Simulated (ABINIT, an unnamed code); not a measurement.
# BAs (F-43m): elastic constants by linear response, part 2 of 4

Wanted: the second derivatives of the energy of BAs (F-43m) by strain, field and displacement.

ABINIT 10.8.3; DFT LDA, scalar-relativistic, plane waves, PseudoDojo norm-conserving pseudopotentials.

So far. Step 3 (Relaxation): The volume changes by -2.8 % in this run and stands -2.8 % from the first cell. The relaxed cell has a = 4.732 Å (conventional setting).

### 6. Linear response at Γ

The derivative of the wavefunctions by k comes first, since the response to a field is built on it; then the field and the displacements that symmetry doesn't supply are solved at q = 0. Strain perturbations add the elastic and piezoelectric tensors.

It reads the wavefunctions written in step 4.

Input file dfpt_gamma.abi:

```
ndtset 2

# common to the responses
getwfk_filepath "gso_WFK"
kptopt 2
nqpt 1
qpt 0.0 0.0 0.0
asr 0
chneut 0

# d/dk
rfelfd1 2
rfdir1 1 1 1
iscf1 -3
tolwfr1 1.0d-20

# displacements, field, strain
rfphon2 1
rfatpol2 1 2
rfdir2 1 1 1
rfelfd2 3
getddk2 1
rfstrs2 3
tolvrs2 1.0d-10
prtwf2 0

# basis, mesh and filling
ecut 47.0
ecutsm 3.0
ngkpt 8 8 8
nshiftk 4
shiftk 
    0.5 0.5 0.5
    0.5 0.0 0.0
    0.0 0.5 0.0
    0.0 0.0 0.5
istwfk *1
occopt 1
nband 9
nstep 100
diemac 9.0
prtebands 0
prtgsr 0
useylm 1

# cell and atoms
acell 6.323207134 6.323207134 6.323207134
rprim 
    -0.7071067812 0.0 0.7071067812
    0.0 0.7071067812 0.7071067812
    -0.7071067812 0.7071067812 0.0
ntypat 2
znucl 5 33
natom 2
typat 1 2
xred 
    0.0 0.0 0.0
    0.25 0.25 0.25
pp_dirpath "./pseudo"
pseudos "B.upf, As.upf"
```

Started as:

```
$ OMP_NUM_THREADS=1 mpirun -n 8 abinit dfpt_gamma.abi > dfpt_gamma.log
```

Numbers of over 12 decimals in the logs are rounded to 6 here.

dfpt_gamma.abo, the main output file:

```text
[banners, grids, parts of the stress and lines that vanish by symmetry left out]
- input  file    -> dfpt_gamma.abi
- output file    -> dfpt_gamma.abo
- root for input  files -> dfpt_gammai
[...]
DATASET    1 : space group F-4 3 m (#216); Bravais cF (face-center cubic)
[...]
nfft =       64000          nkpt =        1024
[...]
DATASET    2 : space group F-4 3 m (#216); Bravais cF (face-center cubic)
[...]
nfft =       64000          nkpt =        1024
[...]
== DATASET  1 ==================================================================
[...]
cutoff_energies: {ecut:  47.0, pawecutdg:  -1.0, }
[...]
- 33.00000  15.00000  180309                  znucl, zion, pspdat
[...]
Perturbation : derivative vs k along direction   1
[...]
-ETOT  1  -60.890230255229     -6.089E+01 2.276E+00 0.000E+00
 ETOT  2  -61.043661367262     -1.534E-01 1.311E-01 0.000E+00
 ETOT  3  -61.046658453414     -2.997E-03 2.943E-03 0.000E+00
 ETOT  4  -61.046757265900     -9.881E-05 1.018E-04 0.000E+00
 ETOT  5  -61.046761444574     -4.179E-06 1.346E-05 0.000E+00
[...]
At SCF step   19   max residual=  1.00E-20 < tolwfr=  1.00E-20 =>converged.
[...]
Perturbation : derivative vs k along direction   2
[...]
-ETOT  1  -60.890230254865     -6.089E+01 2.276E+00 0.000E+00
[...]
At SCF step   19   max residual=  1.00E-20 < tolwfr=  1.00E-20 =>converged.
[...]
Perturbation : derivative vs k along direction   3
[...]
-ETOT  1  -60.890230254500     -6.089E+01 2.276E+00 0.000E+00
[...]
At SCF step   19   max residual=  1.00E-20 < tolwfr=  1.00E-20 =>converged.
[...]
1        1       1.4374079174   -0.0000000000
     1        2      -0.7187039587   -0.0000000000
     1        3      -0.7187039587    0.0000000000
     2        1      -0.7187039587   -0.0000000000
     2        2       1.4374079174    0.0000000000
     2        3       0.7187039587    0.0000000000
     3        1      -0.7187039587    0.0000000000
     3        2       0.7187039587    0.0000000000
     3        3       1.4374079174   -0.0000000000
[...]
== DATASET  2 ==================================================================
[...]
cutoff_energies: {ecut:  47.0, pawecutdg:  -1.0, }
[...]
Perturbation : displacement of atom   1   along direction   1
[...]
-ETOT  1   7.834003     -2.370E+02 1.123E+00 2.256E+03
[...]
At SCF step    9       vres2   =  2.19E-11 < tolvrs=  1.00E-10 =>converged.
[...]
Perturbation : displacement of atom   2   along direction   1
[...]
-ETOT  1   15.447930218082     -3.776E+04 3.426E+01 7.338E+01
[...]
At SCF step   10       vres2   =  4.87E-11 < tolvrs=  1.00E-10 =>converged.
[...]
Perturbation : homogeneous electric field along direction   1
[...]
-ETOT  1  -174.74614986149     -1.747E+02 6.521E+01 2.055E+04
[...]
At SCF step   11       vres2   =  6.48E-12 < tolvrs=  1.00E-10 =>converged.
[...]
-ETOT  1   15.826556304028     -2.162E+02 2.204E+01 5.077E+04
[...]
At SCF step   10       vres2   =  1.20E-11 < tolvrs=  1.00E-10 =>converged.
[...]
-ETOT  1   15.826602716916     -2.162E+02 2.204E+01 5.077E+04
[...]
-ETOT  1   15.827497932661     -2.162E+02 2.204E+01 5.077E+04
[...]
-ETOT  1   4.385628     -1.371E+02 5.595E+00 1.531E+04
[...]
-ETOT  1   4.384955     -1.371E+02 5.595E+00 1.531E+04
[...]
At SCF step    9       vres2   =  8.13E-11 < tolvrs=  1.00E-10 =>converged.
[...]
-ETOT  1   4.385474     -1.371E+02 5.595E+00 1.531E+04
[...]
ETOT  8   1.076618     -1.470E-09 3.360E-09 1.541E-08
 ETOT  9   1.076618     -7.086E-11 1.841E-10 7.845E-11
 At SCF step    9       vres2   =  7.85E-11 < tolvrs=  1.00E-10 =>converged.
[...]
Dielectric tensor, in cartesian coordinates,
[...]
1    4   1    4         9.6011524859        -0.0000000000
   1    4   2    4        -0.0000000000        -0.0000000000
   1    4   3    4        -0.0000000000        -0.0000000000
   2    4   1    4        -0.0000000000        -0.0000000000
   2    4   2    4         9.6011524859        -0.0000000000
   2    4   3    4        -0.0000000000        -0.0000000000
   3    4   1    4        -0.0000000000        -0.0000000000
   3    4   2    4        -0.0000000000        -0.0000000000
   3    4   3    4         9.6011524859        -0.0000000000
  Effective charges, in cartesian coordinates,
[...]
1    1   1    4        -0.5381582884         0.0000000000
   2    1   1    4         0.0000000000         0.0000000000
   3    1   1    4        -0.0000000000         0.0000000000
   1    2   1    4         0.5381851989         0.0000000000
   2    2   1    4        -0.0000000000         0.0000000000
[...]
Effective charges, in cartesian coordinates,
[...]
Rigid-atom elastic tensor , in cartesian coordinates,
[...]
Rigid-atom proper piezoelectric tensor, in cartesian coordinates,
[...]
2    4   2    6        -0.0001025446         0.0000000000
   2    4   3    6         0.0000000000         0.0000000000
   3    4   1    5         0.0000000000         0.0000000000
   3    4   2    5        -0.0000000000         0.0000000000
   3    4   3    5        -0.0000000000         0.0000000000
   3    4   1    6         0.0000000000         0.0000000000
   3    4   2    6         0.0000000000         0.0000000000
   3    4   3    6        -0.0001025420         0.0000000000
  Phonon wavevector (reduced coordinates) :  0.00000  0.00000  0.00000
 Phonon energies in Hartree :
[...]
Phonon frequencies in cm-1    :
-  1.287417E+00  1.287417E+00  1.287418E+00  7.004632E+02  7.004632E+02
-  7.004632E+02
  Phonon at Gamma, with non-analyticity in the
[...]
Phonon energies in Hartree :
[...]
Phonon frequencies in cm-1    :
-  1.287417E+00  1.287417E+00  1.287418E+00  7.004632E+02  7.004632E+02
-  7.046838E+02
  Phonon at Gamma, with non-analyticity in the
[...]
Phonon energies in Hartree :
[...]
Phonon frequencies in cm-1    :
-  1.287417E+00  1.287418E+00  1.287418E+00  7.004632E+02  7.004632E+02
-  7.046838E+02
  Phonon at Gamma, with non-analyticity in the
[...]
Phonon energies in Hartree :
[...]
Phonon frequencies in cm-1    :
-  1.287417E+00  1.287418E+00  1.287418E+00  7.004632E+02  7.004632E+02
-  7.046838E+02
[...]
fcart2     0.0000000000E+00  0.0000000000E+00  0.0000000000E+00
           strten2     0.0000000000E+00  0.0000000000E+00  0.0000000000E+00
================================================================================
```

This step gave:

```
miss of the charge sum rule                                       : 2.69e-5 e
largest acoustic frequency at the zone centre before the sum rule : 1.29 cm⁻¹
highest optical zone-centre mode (no LO-TO term)                  : 700.5 cm⁻¹
lowest optical zone-centre mode                                   : 700.5 cm⁻¹
mean high-frequency dielectric constant                           : 9.601
largest Born charge in size (third of the trace)                  : 0.5382 e
```

Born charge (rows field, columns displacement), before the sum rule (e), principal values of the symmetric part by kind of site:

| atom | atoms with these values | low | middle | high | mean |
| --- | --- | --- | --- | --- | --- |
| B1 | 1 | -0.5382 | -0.5382 | -0.5382 | -0.5382 |
| As2 | 1 | 0.5382 | 0.5382 | 0.5382 | 0.5382 |

In full for B1:

```
-0.5382  0.0000  0.0000
 0.0000 -0.5382  0.0000
 0.0000  0.0000 -0.5382
```

High-frequency dielectric tensor:

```
9.60 0.00 0.00
0.00 9.60 0.00
0.00 0.00 9.60
```

The acoustic modes at Γ come out as far as 1.3 cm⁻¹ from zero, where they should vanish, a small numerical error; the Born charges miss their sum rule by 2.7e-5 e, which is good.

### 7. Zone-centre analysis

anaddb reads the merged derivatives, imposes the acoustic sum rule and charge neutrality, and adds the LO-TO term along chosen directions. Relaxed-ion constants follow from the clamped ones, the internal strain and the force constants.

Input file anaddb.abi:

```
ddb_filepath "gamma_DDB"
output_file "anaddb.abo"
outdata_prefix "anaddb"
asr 1
chneut 1
enunit 2
eivec 1
nph1l 1
qph1l 0.0 0.0 0.0 1.0
dieflag 3
nph2l 3
qph2l 
    1.0 0.0 0.0 0.0
    0.0 0.0 1.0 0.0
    1.0 1.0 1.0 0.0
elaflag 3
instrflag 1
piezoflag 3
```

Input file mrgddb.in:

```
gamma_DDB
merged
2
dfpt_gammao_DS2_DDB
gso_DDB
```

Started as:

```
$ mrgddb < mrgddb.in > mrgddb.log
$ OMP_NUM_THREADS=1 anaddb anaddb.abi > anaddb.log
```

anaddb.abo, the main output file:

```text
[banners, grids, parts of the stress and lines that vanish by symmetry left out]
-outvars_anaddb: echo values of input variables ----------------------

 Flags :
[...]
Dielectric Tensor and Effective Charges
[...]
Effective charge tensors after
[...]
Phonon wavevector (reduced coordinates) :  0.00000  0.00000  0.00000
 Phonon energies in Hartree :
[...]
Phonon energies in meV     :
-  0.000000E+00  0.000000E+00  0.000000E+00  8.684636E+01  8.684636E+01
-  8.684636E+01
 Phonon frequencies in cm-1    :
-  0.000000E+00  0.000000E+00  0.000000E+00  7.004631E+02  7.004631E+02
-  7.004631E+02
 Phonon frequencies in Thz     :
-  0.000000E+00  0.000000E+00  0.000000E+00  2.099936E+01  2.099936E+01
-  2.099936E+01
 Phonon energies in Kelvin  :
-  0.000000E+00  0.000000E+00  0.000000E+00  1.007810E+03  1.007810E+03
-  1.007810E+03
[...]
-  1  0.00000000E+00  3.04072574E-07  2.52957062E-03
-     0.00000000E+00  0.00000000E+00  0.00000000E+00
-  2  0.00000000E+00  3.04072707E-07  2.52957172E-03
-     0.00000000E+00  0.00000000E+00  0.00000000E+00
[...]
-  1  0.00000000E+00  2.52957061E-03 -3.04072575E-07
-     0.00000000E+00  0.00000000E+00  0.00000000E+00
-  2  0.00000000E+00  2.52957172E-03 -3.04072707E-07
-     0.00000000E+00  0.00000000E+00  0.00000000E+00
[...]
-  1  2.52957063E-03  0.00000000E+00  0.00000000E+00
-     0.00000000E+00  0.00000000E+00  0.00000000E+00
-  2  2.52957173E-03  0.00000000E+00  0.00000000E+00
-     0.00000000E+00  0.00000000E+00  0.00000000E+00
[...]
-  1  7.16057367E-07 -1.01042875E-06  6.65913091E-03
-     0.00000000E+00  0.00000000E+00  0.00000000E+00
-  2 -1.03325261E-07  1.45802303E-07 -9.60895688E-04
-     0.00000000E+00  0.00000000E+00  0.00000000E+00
[...]
-  1  1.54645243E-06  6.65913077E-03  1.01026243E-06
-     0.00000000E+00  0.00000000E+00  0.00000000E+00
-  2 -2.23149160E-07 -9.60895668E-04 -1.45778305E-07
-     0.00000000E+00  0.00000000E+00  0.00000000E+00
[...]
-  1  6.65913081E-03 -1.54634377E-06 -7.16291992E-07
-     0.00000000E+00  0.00000000E+00  0.00000000E+00
-  2 -9.60895673E-04  2.23133481E-07  1.03359116E-07
-     0.00000000E+00  0.00000000E+00  0.00000000E+00
[...]
-     1          0.000000     0.000000     0.000000     0.000000
-     2          0.000000     0.000000    -0.000000     0.000000
-     3          0.000000    -0.000000     0.000000     0.000000
-     4         -0.000066     0.000092    -0.609516     0.609516
-     5         -0.000142    -0.609516    -0.000092     0.609516
-     6         -0.609516     0.000142     0.000066     0.609516
[...]
-   1     Real    0.0000E+00  0.0000E+00  0.0000E+00  0.0000E+00  0.0000E+00  0.0000E+00  0.0000E+00
[...]
-   2     Real    0.0000E+00  0.0000E+00  0.0000E+00  0.0000E+00  0.0000E+00  0.0000E+00  0.0000E+00
[...]
-   3     Real    0.0000E+00  0.0000E+00  0.0000E+00  0.0000E+00  0.0000E+00  0.0000E+00  0.0000E+00
[...]
-   4     Real    1.9445E-13  3.8720E-13  1.6817E-05 -2.7439E-13  1.8084E-09 -2.5518E-09  1.6817E-05
[...]
-   5     Real    9.0697E-13  1.6817E-05  3.8707E-13  3.9055E-09  5.9250E-13  2.5514E-09  1.6817E-05
[...]
-   6     Real    1.6817E-05  9.0684E-13  1.9458E-13 -3.9052E-09 -1.8090E-09  4.2006E-13  1.6817E-05
[...]
Phonon at Gamma, with non-analyticity in the
[...]
Phonon energies in Hartree :
[...]
Phonon energies in meV     :
-  0.000000E+00  0.000000E+00  0.000000E+00  8.684636E+01  8.684636E+01
-  8.736967E+01
 Phonon frequencies in cm-1    :
-  0.000000E+00  0.000000E+00  0.000000E+00  7.004631E+02  7.004631E+02
-  7.046839E+02
 Phonon frequencies in Thz     :
-  0.000000E+00  0.000000E+00  0.000000E+00  2.099936E+01  2.099936E+01
-  2.112589E+01
 Phonon energies in Kelvin  :
-  0.000000E+00  0.000000E+00  0.000000E+00  1.007810E+03  1.007810E+03
-  1.013883E+03
[...]
-  1  0.00000000E+00  3.03859599E-07  2.52957062E-03
-     0.00000000E+00  0.00000000E+00  0.00000000E+00
-  2  0.00000000E+00  3.03859732E-07  2.52957172E-03
-     0.00000000E+00  0.00000000E+00  0.00000000E+00
[...]
Phonon at Gamma, with non-analyticity in the
[...]
Phonon energies in Hartree :
[...]
Phonon energies in meV     :
-  0.000000E+00  0.000000E+00  0.000000E+00  8.684636E+01  8.684636E+01
-  8.736967E+01
 Phonon frequencies in cm-1    :
-  0.000000E+00  0.000000E+00  0.000000E+00  7.004631E+02  7.004631E+02
-  7.046839E+02
 Phonon frequencies in Thz     :
-  0.000000E+00  0.000000E+00  0.000000E+00  2.099936E+01  2.099936E+01
-  2.112589E+01
 Phonon energies in Kelvin  :
-  0.000000E+00  0.000000E+00  0.000000E+00  1.007810E+03  1.007810E+03
-  1.013883E+03
[...]
Phonon at Gamma, with non-analyticity in the
[...]
Phonon energies in Hartree :
[...]
Phonon energies in meV     :
-  0.000000E+00  0.000000E+00  0.000000E+00  8.684636E+01  8.684636E+01
-  8.736967E+01
 Phonon frequencies in cm-1    :
-  0.000000E+00  0.000000E+00  0.000000E+00  7.004631E+02  7.004631E+02
-  7.046839E+02
 Phonon frequencies in Thz     :
-  0.000000E+00  0.000000E+00  0.000000E+00  2.099936E+01  2.099936E+01
-  2.112589E+01
 Phonon energies in Kelvin  :
-  0.000000E+00  0.000000E+00  0.000000E+00  1.007810E+03  1.007810E+03
-  1.013883E+03
[...]
-  1  9.41991812E-07 -2.52957046E-03  0.00000000E+00
-     0.00000000E+00  0.00000000E+00  0.00000000E+00
-  2  9.41996624E-07 -2.52957156E-03  0.00000000E+00
-     0.00000000E+00  0.00000000E+00  0.00000000E+00
[...]
-  1  2.52957045E-03  9.42019732E-07  2.94453953E-07
-     0.00000000E+00  0.00000000E+00  0.00000000E+00
-  2  2.52957155E-03  9.42015739E-07  2.94449676E-07
-     0.00000000E+00  0.00000000E+00  0.00000000E+00
[...]
-  1  1.20569840E-03  3.98863547E-03 -5.19433388E-03
-     0.00000000E+00  0.00000000E+00  0.00000000E+00
-  2 -1.73979219E-04 -5.75549975E-04  7.49529194E-04
-     0.00000000E+00  0.00000000E+00  0.00000000E+00
[...]
-  1  5.30178983E-03 -3.69506036E-03 -1.60672947E-03
-     0.00000000E+00  0.00000000E+00  0.00000000E+00
-  2 -7.65034815E-04  5.33187831E-04  2.31846984E-04
-     0.00000000E+00  0.00000000E+00  0.00000000E+00
[...]
Direction                     Dielectric constant
[...]
Elastic Tensor (clamped ion) (unit:10^2GP):
[...]
Elastic Tensor (relaxed ion) (unit:10^2GP):
[...]
Calculation of the tensor related to piezoelectric effetc
[...]
Proper piezoelectric constants (clamped ion) (unit:c/m^2)
[...]
Increase cutoff energy or k-points sampling.
[...]
Proper piezoelectric constants (relaxed ion) (unit:c/m^2)
[...]
0.00000000      0.14125929     -0.00000000
      0.00000000     -0.00000000      0.14125946
-
```

Read from the output:

| Quantity | Value |
| --- | --- |
| miss of the charge sum rule | 2.70e-5 e |
| mean static dielectric constant | 9.717 |
| highest mode moved by the LO-TO term | 704.7 cm⁻¹ |

No LO-TO term; unit eigenvectors of the mass-weighted matrix, from anaddb's displacements. Modes at Γ, with each element's share of the kinetic energy:

| mode | frequency (cm⁻¹) | symmetry | B % | As % |
| --- | --- | --- | --- | --- |
| 1 | 0.0 | acoustic | 13 | 87 |
| 2 | 0.0 | acoustic | 13 | 87 |
| 3 | 0.0 | acoustic | 13 | 87 |
| 4 | 700.5 | T2 | 87 | 13 |
| 5 | 700.5 | T2 | 87 | 13 |
| 6 | 700.5 | T2 | 87 | 13 |

Displacements in mode 4 (700.5 cm⁻¹), the largest set to 1:
```
B1   0.00  0.00  1.00
As2  0.00  0.00 -0.14
```

Trace of the oscillator strength, degenerate modes summed. Lines of the infrared spectrum (strongest = 100):

| position (cm⁻¹) | lines merged | IR intensity, relative |
| --- | --- | --- |
| 700 | 3 | 100 |

Static dielectric tensor (ions relaxed, fixed cell):

```
9.72 0.00 0.00
0.00 9.72 0.00
0.00 0.00 9.72
```

C, clamped ions (GPa):

```
289.5  75.3  75.3   0.0   0.0   0.0
 75.3 289.5  75.3   0.0   0.0   0.0
 75.3  75.3 289.5   0.0   0.0   0.0
  0.0   0.0   0.0 177.2   0.0   0.0
  0.0   0.0   0.0   0.0 177.2   0.0
  0.0   0.0   0.0   0.0   0.0 177.2
```

C, relaxed ions (GPa):

```
289.5  75.3  75.3   0.0   0.0   0.0
 75.3 289.5  75.3   0.0   0.0   0.0
 75.3  75.3 289.5   0.0   0.0   0.0
  0.0   0.0   0.0 156.1   0.0   0.0
  0.0   0.0   0.0   0.0 156.1   0.0
  0.0   0.0   0.0   0.0   0.0 156.1
```

Piezoelectric e, clamped ions (C/m²). Tensor:

| field along | xx | yy | zz | yz | xz | xy |
| --- | --- | --- | --- | --- | --- | --- |
| x | 0 | 0 | 0 | -0.0059 | 0 | 0 |
| y | 0 | 0 | 0 | 0 | -0.0059 | 0 |
| z | 0 | 0 | 0 | 0 | 0 | -0.0059 |

Piezoelectric e, relaxed ions (C/m²). Tensor:

| field along | xx | yy | zz | yz | xz | xy |
| --- | --- | --- | --- | --- | --- | --- |
| x | 0 | 0 | 0 | 0.1413 | 0 | 0 |
| y | 0 | 0 | 0 | 0 | 0.1413 | 0 |
| z | 0 | 0 | 0 | 0 | 0 | 0.1413 |

The rule moves no optical mode by more than 0.1 cm⁻¹.

[end of part 2 of 4]

[Host names and launcher messages were left out of these logs when they were recorded.]

[Logs are printed without paths, hosts, clocks, repeated set-up lines and the standing remarks that a program may print on its own settings, such as how far it seeks lower states.]

[Hosts, paths, dates, database ids (printed as entryN), source tags and the programs' standing remarks are cut or masked in the printed files.]
